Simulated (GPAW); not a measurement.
# SiC (Moissanite 3C): what the settings do to the optical spectrum, part 2 of 2

Aim: to see which settings the spectrum of SiC (Moissanite 3C) depends on, and what each costs.

GPAW 26.7.0; DFT, PBE, plane-wave PAW (GPAW data sets), scalar-relativistic, RPA, optical limit.

So far, electronic dielectric constant ε∞, mean over x, y and z (by symmetry where fewer were run): step 4 (dielectric function, RPA) 6.63.

## (8) ALDA kernel with scissors of 0.5 eV

Level of this step: DFT, PBE, plane-wave PAW (GPAW data sets), scalar-relativistic, linear-response TDDFT with the ALDA kernel, optical limit (GPAW).

df.py reads:

```python
from gpaw.response.df import DielectricFunction

df = DielectricFunction('full.gpw', frequencies={'type': 'nonlinear', 'domega0': 0.03, 'omega2': 8},
                        ecut=70,
                        eta=0.12,
                        nbands=19,
                        eshift=0.5,
                        txt='df.txt')
for direction in ['x']:
    df.get_dielectric_function(xc='ALDA', direction=direction, filename=f'df_{direction}.csv')
```

The run is started by

```console
OMP_NUM_THREADS=1 python df.py
```

Output:

```text
Using integrator: PointIntegrator
NonLinearFrequencyDescriptor(from 0.000 to 58.017 eV, 484 points)
Nonperiodic BCs:  [False False False]
Using integrator: PointIntegrator
NonLinearFrequencyDescriptor(from 0.000 to 58.017 eV, 484 points)
Nonperiodic BCs:  [False False False]

Calculating chi0 body with:
    Ground state adapter containing:
    Number of spins: 1
    Number of kpoints: 4096
    Number of irreducible kpoints: 145
    Number of completely occupied states: 4
    Number of partially occupied states: 4

    Linear response parametrization:
    q_c: [0.0, 0.0, 0.0]
[...]
Calculating chi0 optical extensions with:
    Ground state adapter containing:
    Number of spins: 1
    Number of kpoints: 4096
    Number of irreducible kpoints: 145
    Number of completely occupied states: 4
    Number of partially occupied states: 4

    Linear response parametrization:
    Number of frequency points: 484
    Planewave cutoff: 70.0
    Number of bands: 19
    Number of planewaves: 27
    Broadening (eta): 0.12
Integrating chi0 head and wings.

Symmetries of q_c:
    Direct symmetries (Uq -> q): 24
    Indirect symmetries (TUq -> q): 24
In total 48 allowed symmetries.

145 groups of equivalent kpoints. 96.4599609375% reduction.

Integral kind: spectral function wings
```

Run time: 6.3 s. Hardware: 1 thread of Arm Neoverse V1, shared host; peak memory 0.36 GiB.

Read-outs, printed or worked out from the files:

| Item | Value |
| --- | --- |
| electronic dielectric constant ε∞, mean over x, y and z (by symmetry where fewer were run) | 6.558 |
| main peak of Im epsilon, first axis | 7.353 eV |

The Im ε has structure finer than the step of the table below, so its rows give means over 0.5 eV, whole bins alone (the curve runs from 0 to 14.0 eV). Peaks (eV: height): base run 6.93: 21.0, 8.27: 13.7; ALDA kernel with scissors of 0.5 eV 7.38: 21.9, 8.77: 14.2.

The runs together. Im ε against photon energy; means over each step:

```csv
photon energy (eV),base run,ALDA kernel with scissors of 0.5 eV
0.5,0.0126,0.0110
1.0,0.0260,0.0227
1.5,0.0414,0.0358
2.0,0.0603,0.0514
2.5,0.0853,0.0712
3.0,0.121,0.0980
3.5,0.180,0.137
4.0,0.308,0.203
4.5,1.04,0.348
5.0,2.75,1.18
5.5,5.41,3.19
6.0,8.63,6.28
6.5,15.3,10.0
7.0,18.3,17.7
7.5,9.96,18.7
8.0,10.9,10.2
8.5,11.1,11.4
9.0,9.06,11.2
9.5,7.79,9.15
10.0,6.31,7.72
10.5,4.71,6.15
11.0,3.25,4.47
11.5,3.50,3.15
12.0,3.29,3.44
12.5,2.30,3.09
13.0,2.02,2.21
13.5,1.88,1.95
```

ε∞ goes from 6.63 to 6.56 and the main peak goes from 6.91 to 7.35 eV, at about the same cost with the bands' step included (this step alone took 6.3 s, against 5.7 s). Kernel and scissors change together here, so their effects are mixed.

## (9) ALDA kernel with scissors of 1 eV

ALDA on top of RPA lets exchange and correlation respond too.

Changes to df.py since step 8:

```diff
@@ -6,3 +6,3 @@
                         nbands=19,
-                        eshift=0.5,
+                        eshift=1,
                         txt='df.txt')
```

The run is started by

```console
OMP_NUM_THREADS=1 python df.py
```

Output:

```text
Using integrator: PointIntegrator
NonLinearFrequencyDescriptor(from 0.000 to 58.017 eV, 484 points)
Nonperiodic BCs:  [False False False]
Using integrator: PointIntegrator
NonLinearFrequencyDescriptor(from 0.000 to 58.017 eV, 484 points)
Nonperiodic BCs:  [False False False]

Calculating chi0 body with:
    Ground state adapter containing:
    Number of spins: 1
    Number of kpoints: 4096
    Number of irreducible kpoints: 145
    Number of completely occupied states: 4
    Number of partially occupied states: 4

    Linear response parametrization:
    q_c: [0.0, 0.0, 0.0]
[...]
Calculating chi0 optical extensions with:
    Ground state adapter containing:
    Number of spins: 1
    Number of kpoints: 4096
    Number of irreducible kpoints: 145
    Number of completely occupied states: 4
    Number of partially occupied states: 4

    Linear response parametrization:
    Number of frequency points: 484
    Planewave cutoff: 70.0
    Number of bands: 19
    Number of planewaves: 27
    Broadening (eta): 0.12
Integrating chi0 head and wings.

Symmetries of q_c:
    Direct symmetries (Uq -> q): 24
    Indirect symmetries (TUq -> q): 24
In total 48 allowed symmetries.

145 groups of equivalent kpoints. 96.4599609375% reduction.

Integral kind: spectral function wings
```

It took 6.2 s on 1 thread; peak memory 0.36 GiB.

This step gave:

- electronic dielectric constant ε∞, mean over x, y and z (by symmetry where fewer were run): 6.237
- main peak of Im epsilon, first axis: 7.825 eV

The Im ε has structure finer than the step of the table below, so its rows give means over 0.5 eV, whole bins alone (the curve runs from 0 to 14.0 eV). Peaks (eV: height): base run 6.93: 21.0, 8.27: 13.7; ALDA kernel with scissors of 1 eV 7.85: 22.0, 9.28: 14.2.

The runs together. Im ε against photon energy; means over each step:

```csv
photon energy (eV),base run,ALDA kernel with scissors of 1 eV
0.5,0.0126,0.00902
1.0,0.0260,0.0185
1.5,0.0414,0.0290
2.0,0.0603,0.0412
2.5,0.0853,0.0561
3.0,0.121,0.0752
3.5,0.180,0.101
4.0,0.308,0.140
4.5,1.04,0.206
5.0,2.75,0.351
5.5,5.41,1.18
6.0,8.63,3.19
6.5,15.3,6.29
7.0,18.3,10.1
7.5,9.96,17.7
8.0,10.9,18.7
8.5,11.1,10.2
9.0,9.06,11.4
9.5,7.79,11.2
10.0,6.31,9.17
10.5,4.71,7.73
11.0,3.25,6.16
11.5,3.50,4.48
12.0,3.29,3.15
12.5,2.30,3.45
13.0,2.02,3.10
13.5,1.88,2.21
```

ε∞ goes from 6.63 to 6.24 and the main peak goes from 6.91 to 7.83 eV, at about the same cost with the bands' step included (this step alone took 6.2 s, against 5.7 s). Kernel and scissors change together here, so their effects are mixed.

## (10) Cost and result

Times include the step that made the bands; memory is that of the last step alone.

Times are for 1 thread of Arm Neoverse V1, shared host. The runs compared:

```csv
no.,run,"electronic dielectric constant ε∞, mean over x, y and z (by symmetry where fewer were run)","main peak of Im epsilon, first axis (eV)",time,memory (GiB)
1,"dielectric function, RPA",6.630,6.913,43 s,0.23
2,scissors of 2 eV,5.498,8.916,43 s,0.23
3,scissors of 3 eV,5.094,9.915,43 s,0.23
4,ALDA kernel,6.925,6.859,43 s,0.36
5,ALDA kernel with scissors of 0.5 eV,6.558,7.353,44 s,0.36
6,ALDA kernel with scissors of 1 eV,6.237,7.825,43 s,0.36
```

## (11) Results

| Property | Result |
| --- | --- |
| electronic dielectric constant ε∞, mean over x, y and z (by symmetry where fewer were run) (RPA) | 6.63 |
| main peak of Im epsilon, first axis | 6.91 eV |

In words: ε∞ moves most in “scissors of 3 eV” (-23 %), “scissors of 2 eV” (-17 %) and “ALDA kernel with scissors of 1 eV” (-6 %). On the mesh the gap is 1.35 eV and the least direct gap 4.54 eV, so on this mesh the band edges lie at different points. Across the runs of step 10 the electronic dielectric constant ε∞, mean over x, y and z (by symmetry where fewer were run) runs from 5.09 (scissors of 3 eV) to 6.92 (ALDA kernel). In the base spectrum excitons and phonon-assisted transitions are missing; PBE gaps are as a rule too small, which pulls the onset down and ε∞ up. The sum runs over mesh points, so small or evenly spaced maxima can still be ripples of the mesh.

[Machine, clock and banner lines and Python warnings are left out of the logs.]

[Logs are printed without paths, hosts, clocks, repeated set-up lines and the standing remarks that a program may print on its own settings, such as how far it seeks lower states.]

[Hosts, paths, dates, database ids (printed as entryN), source tags and the programs' standing remarks are cut or masked in the printed files.]
